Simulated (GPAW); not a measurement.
# Near-edge structure at the Cl K edge of KClO3 (R3m), part 2 of 3

Aim: the near-edge shape at the Cl K edge of KClO3 (R3m), and what the core hole does to it.

GPAW 26.7.0; X-ray absorption from dipole matrix elements to empty bands, plane-wave PAW LDA.

So far. Step 2 (The field without a hole): The mesh shows a gap of 5.04 eV, so the hole is first treated in a charged cell, without the excited electron. Step 3 (Spectrum without a core hole, Cl atom 2): Main maxima below 24 eV (height): 0.6 eV (4.95), 4.7 eV (0.72), 9.7 eV (1.07) and 18.4 eV (0.75). A K edge sees empty p states on the absorber.

**5. Spectrum with FCH, Cl atom 2**

The holes are 7.4 Å apart. In GPAW the data set carries the hole's charge, so charge=0 means a charged cell and charge=-1 a neutral one. The excited electron is left out and a uniform background balances the charge. After the field has converged, empty bands are computed with the density fixed and the dipole matrix elements are summed.

The input, xas.py:

```python
import numpy as np
from ase import Atoms
from ase.parallel import parprint, paropen
from gpaw import GPAW, PW, FermiDirac, Mixer, MixerDif, setup_paths
from gpaw.test import gen
setup_paths.insert(0, '.')
gen('Cl', name='fch1s', xcname='LDA', corehole=(1, 0, 1), write_xml=True)
from gpaw.mpi import world
world.barrier()

atoms = Atoms('K4Cl4O12',
    cell=[[-5.8240164, -3.36249744, 3.0349034],
     [5.8240164, -3.36249744, 3.0349034],
     [0, 6.72499487, 3.0349034]],
    scaled_positions=[[0.981463, 0.981463, 0.981463],
     [0.481463, 0.481463, 0.981463],
     [0.481463, 0.981463, 0.481463],
     [0.981463, 0.481463, 0.481463],
     [0.489136, 0.489136, 0.489136],
     [0.989136, 0.989136, 0.489136],
     [0.989136, 0.489136, 0.989136],
     [0.489136, 0.989136, 0.989136],
     [0.6208065, 0.6208065, 0.412752],
     [0.1208065, 0.1208065, 0.412752],
     [0.1208065, 0.6208065, 0.912752],
     [0.6208065, 0.1208065, 0.912752],
     [0.6208065, 0.412752, 0.6208065],
     [0.1208065, 0.912752, 0.6208065],
     [0.1208065, 0.412752, 0.1208065],
     [0.6208065, 0.912752, 0.1208065],
     [0.412752, 0.6208065, 0.6208065],
     [0.912752, 0.1208065, 0.6208065],
     [0.912752, 0.6208065, 0.1208065],
     [0.412752, 0.1208065, 0.1208065]],
    pbc=True)
atoms.calc = calc = GPAW(legacy_gpaw=True, mode=PW(500), xc='LDA', setups={4: 'fch1s'},
    kpts={'size': (3, 3, 3), 'gamma': True}, occupations=FermiDirac(0.02),
    charge=0, mixer=Mixer(0.1, 5, 50), maxiter=150,
    convergence={'density': 0.0001}, txt='scf.txt')
energy = atoms.get_potential_energy() + calc.get_reference_energy()
ef = calc.get_fermi_level()
out = dict(energy=energy, fermi=ef, forces=atoms.get_forces().tolist())
parprint(f'all-electron energy {energy:.4f} eV, Fermi level {ef:.4f} eV')
ev = np.array([[calc.get_eigenvalues(k, s) for k in range(len(calc.get_ibz_k_points()))] for s in range(calc.get_number_of_spins())])
out['homo'], out['lumo'], out['counts'] = ev[ev < ef].max(), ev[ev > ef].min(), sorted(set((ev < ef).sum((0, 2)).tolist()))
out['filled'] = (ev[:, 0] < ef).sum(1).tolist()

from ase.units import Ha
from gpaw.xas import dipole_matrix_elements
nb = int(calc.get_number_of_electrons() / 2) + 214
top, nb = nb, nb + 8 + nb // 12
nscf = calc.fixed_density(kpts={'size': (3, 3, 3), 'gamma': True}, nbands=nb,
    convergence={'bands': top, 'eigenstates': 1e-5}, maxiter=60, txt='nscf.txt')
cell = atoms.cell.array
ops = [cell.T @ U.T @ np.linalg.inv(cell.T) for U in nscf.wfs.kd.symmetry.op_scc]
filled = [68]  # bands filled in the ground state, by spin
E = np.arange(-6, 34, 0.1)
fwhm = np.interp(E, [4, 25], [0.9, 3.5])
Y, X, zero, highest = 0, 0, 1e9, 1e9
for spin in range(nscf.get_number_of_spins()):
    wfs = nscf.wfs
    A = dipole_matrix_elements(wfs.setups[4])
    eps = np.zeros((wfs.kd.nibzkpts, nb))
    d = np.zeros((3, A.shape[1], wfs.kd.nibzkpts, nb), complex)
    for kpt in wfs.kpt_u:
        if kpt.s == spin and 4 in kpt.P_ani:
            eps[kpt.k] = kpt.eps_n * Ha
            d[:, :, kpt.k] = (kpt.weight * wfs.nspins / 2) ** 0.5 * np.inner(A, kpt.P_ani[4])
    world.sum(eps)
    world.sum(d)
    T = np.einsum('amkn,bmkn->abkn', d, d.conj()).real
    T = sum(np.einsum('ai,ijkn,bj->abkn', R, T, R) for R in ops) / len(ops)
    empty = np.ones_like(eps, bool) & (np.arange(nb) >= filled[spin])
    zero, highest = min(zero, eps[empty].min()), min(highest, eps[:, top - 1].min())
    lines = [(eps, T, empty)] if spin == 0 else lines + [(eps, T, empty)]
for eps, T, empty in lines:
    f = np.einsum('aakn->akn', T).reshape(3, -1)
    x = eps.ravel() - zero
    w = np.interp(x, E, fwhm) / 2.35482
    g = np.exp(-0.5 * ((E[:, None] - x) / w) ** 2) / (w * (2 * np.pi) ** 0.5)
    Y = Y + (f * empty.ravel()) @ g.T
    X = X + (f * ~empty.ravel()) @ g.T
out.update(E=E.round(2).tolist(), xas=Y.tolist(), xes=X.tolist(), zero=zero, valid=highest - zero, nk=len(eps), nb=nb)
for i in range(0, len(E), 10):
    parprint(f'{E[i]:7.2f}', *(f'{v:10.3e}' for v in Y[:, i]))
import json
with paropen('out.json', 'w') as f:
    json.dump(out, f)
```

The run is started by

```sh
$ OMP_NUM_THREADS=1 mpirun -n 4 gpaw python xas.py
```

Numbers of over 12 decimals in the logs are rounded to 6 here.

Output:

```text
Input parameters:
  convergence: {density: 0.0001}
  kpts: {gamma: True,
         size: (3, 3, 3)}
  maxiter: 150
  mixer: {backend: pulay,
          beta: 0.1,
          method: separate,
          nmaxold: 5,
          weight: 50}
  mode: {ecut: 500.0,
         name: pw}
  occupations: {fixmagmom: False,
                name: fermi-dirac,
                width: 0.02}
  setups: {4: fch1s}

Initialize ...

[... PAW data sets ...]

Reference energy: -136938.026323  # eV

Spin-paired calculation

[... convergence settings ...]
Symmetries present (total): 2
  [... symmetry matrices ...]

27 k-points: 3 x 3 x 3 Monkhorst-Pack grid
10 k-points in the irreducible part of the Brillouin zone
       k-points in crystal coordinates                weights
   0:     0.00000000    0.00000000    0.00000000          1/27
   1:     0.00000000    0.00000000    0.33333333          2/27
   2:     0.33333333   -0.33333333    0.00000000          2/27
   3:     0.33333333   -0.33333333    0.33333333          4/27
   4:     0.33333333    0.00000000   -0.33333333          4/27
   5:     0.33333333    0.00000000    0.00000000          4/27
   6:     0.33333333    0.00000000    0.33333333          4/27
   7:     0.33333333    0.33333333   -0.33333333          2/27
   8:     0.33333333    0.33333333    0.00000000          2/27
   9:     0.33333333    0.33333333    0.33333333          2/27

Wave functions: Plane wave expansion
  Cutoff energy: 500.000 eV
  Number of coefficients (min, max): 9050, 9119
  Pulay-stress correction: 0.000000 eV/Ang^3 (de/decut=0.000000)
  Using FFTW library
  Wavefunction extrapolation:
    Improved wavefunction reuse through dual PAW basis

Occupation numbers: Fermi-Dirac:
  width: 0.0200  # eV

Eigensolver
   Davidson(niter=2)

Densities:
  Coarse grid: 40*40*40 grid
  Fine grid: 80*80*80 grid
  Total Charge: 1.000000

Density mixing:
  Method: separate
  Backend: pulay
  Linear mixing parameter: 0.1
  old densities: 5
  Width of damping distribution: 1.1
  Damping of long wavelength oscillations: 50

[... Hamiltonian set-up ...]
Number of atoms: 20
Number of atomic orbitals: 84
Number of bands in calculation: 84
Number of valence electrons: 136
Bands to converge: occupied

... initialized

Initializing position-dependent things.

Density initialized from atomic densities
Creating initial wave functions:
  84 bands from LCAO basis set

               Cl    K       Cl
                       K
                O             O
                   Cl
          O  K    O     O  K    O
                    OCl

              O       O
                O       O

Atomic positions and initial magnetic moments

Positions:
   0 K     -0.000000   -0.000000    8.935936    ( 0.0000,  0.0000,  0.0000)
   1 K      0.000000    3.362497    5.901033    ( 0.0000,  0.0000,  0.0000)
   2 K      2.912008   -1.681249    5.901033    ( 0.0000,  0.0000,  0.0000)
   3 K     -2.912008   -1.681249    5.901033    ( 0.0000,  0.0000,  0.0000)
   4 Cl     0.000000   -0.000000    4.453442    ( 0.0000,  0.0000,  0.0000)
   5 Cl    -0.000000   -3.362497    7.488345    ( 0.0000,  0.0000,  0.0000)
   6 Cl    -2.912008    1.681249    7.488345    ( 0.0000,  0.0000,  0.0000)
[...]
17 O     -4.612304    0.699583    5.020838    ( 0.0000,  0.0000,  0.0000)
  18 O     -1.700295   -4.344163    5.020838    ( 0.0000,  0.0000,  0.0000)
  19 O     -1.700295   -0.981666    1.985935    ( 0.0000,  0.0000,  0.0000)

Unit cell:
           periodic     x           y           z      points  spacing
  1. axis:    yes   -5.824016   -3.362497    3.034903    40     0.1690
  2. axis:    yes    5.824016   -3.362497    3.034903    40     0.1690
  3. axis:    yes    0.000000    6.724995    3.034903    40     0.1690

  Lengths:   7.378089   7.378089   7.378089
  Angles:  104.252705 104.252705 104.252705

Effective grid spacing dv^(1/3) = 0.1773

iter:   1  -117.027693
iter:   2  -108.814132   -0.81  -0.94
iter:   3  -101.630555   -0.77  -1.06
iter:   4  -101.392331   -1.58  -1.40
iter:   5  -101.225617   -2.24  -1.67
iter:   6  -101.201718   -3.14  -2.21
iter:   7  -101.186802c  -3.62  -2.43
iter:   8  -101.185991c  -3.87  -2.68
iter:   9  -101.184893c  -4.56  -2.96
iter:  10  -101.184752c  -5.77  -3.16
iter:  11  -101.184599c  -5.43  -3.25
iter:  12  -101.184617c  -5.81  -3.53
iter:  13  -101.184607c  -5.80  -3.65
iter:  14  -101.184590c  -6.81  -3.94
iter:  15  -101.184584c  -6.74  -4.13c
iter:  16  -101.184582c  -7.55c -4.32c

Converged after 16 iterations.

Dipole moment: (-0.000000, 0.000000, 31.852665) |e|*Ang

Energy contributions relative to reference atoms: (reference = -136938.026323)

Kinetic:         -8.273450
Potential:      +23.066555
External:        +0.000000
XC:            -113.459069
Entropy (-ST):   -0.000000
Local:           -2.518617
SIC:             +0.000000
--------------------------
Free energy:   -101.184582
Extrapolated:  -101.184582

Showing only first 2 kpts
 Kpt  Band  Eigenvalues  Occupancy
  0    66      0.73478    2.00000
  0    67      0.73478    2.00000
  0    68      2.57950    0.00000
  0    69      2.57950    0.00000

  1    66      0.63282    2.00000
  1    67      0.71691    2.00000
  1    68      2.60772    0.00000
[...]
Fermi level: 1.21523

Gap: 1.821 eV
Transition (v -> c):
  (s=0, k=7, n=67, [0.33, 0.33, -0.33]) -> (s=0, k=0, n=68, [0.00, 0.00, 0.00])
Direct/indirect transitions are different
Direct gap: 1.829 eV
Transition at: (s=0, k=7, n=67, [0.33, 0.33, -0.33])

Forces in eV/Ang:
  0 K     0.00000   -0.00000    0.23443
  1 K     0.00000    0.13969    0.04104
  2 K     0.12097   -0.06984    0.04104
  3 K    -0.12097   -0.06984    0.04104
  4 Cl    0.00000    0.00000    0.30117
  5 Cl    0.00000   -0.01545    0.35429
  6 Cl   -0.01338    0.00773    0.35429
[...]
17 O    -0.10118   -0.06690   -0.18404
 18 O    -0.10853   -0.05417   -0.18404
 19 O     0.00642    0.00371    0.03986
Scalar-relativistic atomic LDA calculation for Cl (Chlorine, Z=17)
Core hole in 1s state (1s occupation: 1.0)
450 radial gridpoints.
|------------------------------------------------|
|------------------------------------------------|
[... the atom generator's iteration count ...]

Energy contributions:
-------------------------
Kinetic:     +356.732518
XC:           -22.239746
Potential:   -690.338691
-------------------------
Total:       -355.845919

state      eigenvalue         ekin         rmax
-----------------------------------------------
1s^1.0 :  -107.726002   141.772241        0.059
2s^2.0 :   -10.972790    23.767707        0.349
2p^6.0 :    -8.968435    23.615349        0.282
3s^2.0 :    -1.303438     4.240034        1.185
3p^5.0 :    -0.820961     3.450540        1.257
-----------------------------------------------
(units: Bohr and Hartree)

Generating PAW setup
Kinetic energy of the core from tauc = 331.998599
Cutoffs:
rc(s)=1.500
rc(p)=1.500
rc(d)=1.500
rc(vbar)=1.350
rc(comp)=1.500
rc(nct)=1.500

Kinetic energy of the core states: 330.999752
Charge: 1.0
Core electrons: 9.0
Valence electrons: 7.0
Pseudo-core charge: 0.090694
Shape function alpha=4.444
Pseudo-electron charge 7.494753
state    eigenvalue         norm
--------------------------------
3s(2) :    -1.303438     1.198160
*s    :    -0.303438
3p(5) :    -0.820961     1.001548
*p    :     0.179039
*d    :     0.000000
--------------------------------

Diagonalizing with gridspacing h=0.050

state   all-electron     PAW
-------------------------------
3s:      -1.303438    -1.304343
3p:      -0.820961    -0.822054
*d:                   -0.151956
*f:                   -0.015229
-------------------------------
all-electron energy -137039.2109 eV, Fermi level 1.2152 eV
[...]
31.00  1.067e-06  1.067e-06  1.776e-06
  32.00  1.056e-06  1.056e-06  1.912e-06
  33.00  1.083e-06  1.083e-06  2.086e-06
```

The job ended after 5.3 min (4 MPI ranks of Arm Neoverse V2, shared host; peak memory 0.55 GiB).

The Cl K spectrum, Cl atom 2, full core hole (charged cell) (energy from the lowest empty level; intensity scaled to a mean of 1 over the first 20 eV; polarised curves are means over the symmetry-equivalent atoms):

```
E (eV)  isotropic  ε ⊥ c  ε ∥ c
  -2.0       0.00   0.00   0.00
  -1.5       0.00   0.00   0.00
  -1.0       0.26   0.40   0.00
  -0.5       4.07   6.07   0.07
   0.0      11.86  16.92   1.74
   0.5       8.58   8.60   8.52
   1.0       3.06   0.80   7.59
   1.5       0.42   0.01   1.22
   2.0       0.01   0.00   0.04
   2.5       0.00   0.00   0.00
   3.0       0.03   0.01   0.06
   3.5       0.18   0.10   0.34
   4.0       0.31   0.24   0.45
   4.5       0.28   0.31   0.21
   5.0       0.23   0.27   0.14
   5.5       0.23   0.27   0.17
   6.0       0.27   0.29   0.23
   6.5       0.36   0.39   0.30
   7.0       0.48   0.58   0.28
   7.5       0.51   0.66   0.22
   8.0       0.44   0.56   0.20
   8.5       0.35   0.43   0.18
   9.0       0.36   0.44   0.19
   9.5       0.45   0.55   0.24
  10.0       0.55   0.66   0.33
  10.5       0.73   0.87   0.46
  11.0       1.06   1.27   0.65
  11.5       1.45   1.71   0.92
  12.0       1.69   1.92   1.22
  12.5       1.66   1.78   1.41
  13.0       1.43   1.47   1.36
  13.5       1.18   1.21   1.12
  14.0       0.99   1.06   0.84
  14.5       0.85   0.95   0.64
  15.0       0.76   0.87   0.54
  15.5       0.72   0.83   0.50
  16.0       0.70   0.81   0.48
  16.5       0.68   0.80   0.44
  17.0       0.66   0.79   0.39
  17.5       0.63   0.77   0.35
  18.0       0.61   0.74   0.33
  18.5       0.58   0.71   0.34
  19.0       0.56   0.66   0.37
  19.5       0.54   0.59   0.42
  20.0       0.51   0.52   0.47
  20.5       0.48   0.45   0.52
  21.0       0.44   0.39   0.55
  21.5       0.41   0.34   0.57
  22.0       0.39   0.30   0.58
  22.5       0.38   0.27   0.59
  23.0       0.37   0.26   0.60
  23.5       0.38   0.26   0.61
  24.0       0.38   0.27   0.62
  24.5       0.39   0.28   0.62
  25.0       0.40   0.29   0.63
  25.5       0.42   0.31   0.63
  26.0       0.43   0.33   0.63
  26.5       0.44   0.34   0.64
  27.0       0.46   0.36   0.65
  27.5       0.47   0.37   0.65
  28.0       0.48   0.38   0.66
  28.5       0.48   0.39   0.66
  29.0       0.48   0.40   0.66
  29.5       0.49   0.40   0.65
  30.0       0.49   0.41   0.66
  30.5       0.49   0.41   0.66
  31.0       0.50   0.41   0.68
  31.5       0.50   0.40   0.70
  32.0       0.51   0.40   0.73
```

Main maxima below 24 eV (height): 0.1 eV (12.20) and 12.2 eV (1.71). 

The hole costs E(hole) − E(ground) = 2830.12 eV, and the lowest empty level of the hole cell on the spectrum's mesh lies at 2.58 eV, which puts the zero at 2832.70 eV. One term is added: -17.80 eV, since the hole is spin-paired here and a spin-polarised one costs that much less in the free atom (computed apart). The photon energy is then 2814.90 eV. The functional and the charged cell's background leave an error in such absolute values: in the free atom LDA prices this hole 9.7 eV below PBE (computed apart), and PBE is itself good to a few eV.

**6. Supercell without a hole, the energy reference**

The cutoff changes for the next run, so it gets a reference energy of its own.

The input, scf.py:

```python
import numpy as np
from ase import Atoms
from ase.parallel import parprint, paropen
from gpaw import GPAW, PW, FermiDirac, Mixer, MixerDif, setup_paths
from gpaw.test import gen
setup_paths.insert(0, '.')
gen('Cl', name='nch1s', xcname='LDA', corehole=(1, 0, 0), write_xml=True)
from gpaw.mpi import world
world.barrier()

atoms = Atoms('K4Cl4O12',
    cell=[[-5.8240164, -3.36249744, 3.0349034],
     [5.8240164, -3.36249744, 3.0349034],
     [0, 6.72499487, 3.0349034]],
    scaled_positions=[[0.981463, 0.981463, 0.981463],
     [0.481463, 0.481463, 0.981463],
     [0.481463, 0.981463, 0.481463],
     [0.981463, 0.481463, 0.481463],
     [0.489136, 0.489136, 0.489136],
     [0.989136, 0.989136, 0.489136],
     [0.989136, 0.489136, 0.989136],
     [0.489136, 0.989136, 0.989136],
     [0.6208065, 0.6208065, 0.412752],
     [0.1208065, 0.1208065, 0.412752],
     [0.1208065, 0.6208065, 0.912752],
     [0.6208065, 0.1208065, 0.912752],
     [0.6208065, 0.412752, 0.6208065],
     [0.1208065, 0.912752, 0.6208065],
     [0.1208065, 0.412752, 0.1208065],
     [0.6208065, 0.912752, 0.1208065],
     [0.412752, 0.6208065, 0.6208065],
     [0.912752, 0.1208065, 0.6208065],
     [0.912752, 0.6208065, 0.1208065],
     [0.412752, 0.1208065, 0.1208065]],
    pbc=True)
atoms.calc = calc = GPAW(legacy_gpaw=True, mode=PW(120), xc='LDA', setups={4: 'nch1s'},
    kpts={'size': (3, 3, 3), 'gamma': True}, occupations=FermiDirac(0.02),
    charge=0, mixer=Mixer(0.1, 5, 50), maxiter=150,
    convergence={'density': 0.0001}, txt='scf.txt')
energy = atoms.get_potential_energy() + calc.get_reference_energy()
ef = calc.get_fermi_level()
out = dict(energy=energy, fermi=ef, forces=atoms.get_forces().tolist())
parprint(f'all-electron energy {energy:.4f} eV, Fermi level {ef:.4f} eV')
ev = np.array([[calc.get_eigenvalues(k, s) for k in range(len(calc.get_ibz_k_points()))] for s in range(calc.get_number_of_spins())])
out['homo'], out['lumo'], out['counts'] = ev[ev < ef].max(), ev[ev > ef].min(), sorted(set((ev < ef).sum((0, 2)).tolist()))
out['filled'] = (ev[:, 0] < ef).sum(1).tolist()
import json
with paropen('out.json', 'w') as f:
    json.dump(out, f)
```

The run is started by

```sh
$ OMP_NUM_THREADS=1 mpirun -n 4 gpaw python scf.py
```

Output:

```text
Input parameters:
  convergence: {density: 0.0001}
  kpts: {gamma: True,
         size: (3, 3, 3)}
  maxiter: 150
  mixer: {backend: pulay,
          beta: 0.1,
          method: separate,
          nmaxold: 5,
          weight: 50}
  mode: {ecut: 120.0,
         name: pw}
  occupations: {fixmagmom: False,
                name: fermi-dirac,
                width: 0.02}
  setups: {4: nch1s}

Initialize ...

[...]
3s(2) :    -0.760282     1.143215
*s    :     0.239718
3p(5) :    -0.319739     1.008389
*p    :     0.680261
*d    :     0.000000
--------------------------------

Diagonalizing with gridspacing h=0.050

state   all-electron     PAW
-------------------------------
3s:      -0.760282    -0.760987
3p:      -0.319739    -0.320416
*d:                    0.046341
*f:                    0.076040
-------------------------------
all-electron energy -139228.3375 eV, Fermi level 5.4650 eV
[key lines of the parts left out:]
Converged after 20 iterations.
Dipole moment: (0.000000, -0.000000, 33.467970) |e|*Ang
Free energy:   +545.757764
Fermi level: 5.46504
```

It took 12 s on 4 MPI ranks; peak memory 0.2 GiB.

The run finished; it serves as a test, and its numbers are not taken as the result.

(Continued in part 3 of 3.)

[Banner, clock and machine lines of the logs are left out without a mark of their own.]

[Logs are printed without paths, hosts, clocks, repeated set-up lines and the standing remarks that a program may print on its own settings, such as how far it seeks lower states.]

[Hosts, paths, dates, database ids (printed as entryN), source tags and the programs' standing remarks are cut or masked in the printed files.]

[Lists of maxima count a maximum above −3 eV only where it reaches 4 % of the highest in the window and stands out from its surroundings by 2 % of it (1.5 % where it reaches 55 %); shoulders and weaker maxima are passed over, and of the rest the first, up to two pre-edge ones and the few strongest are named.]
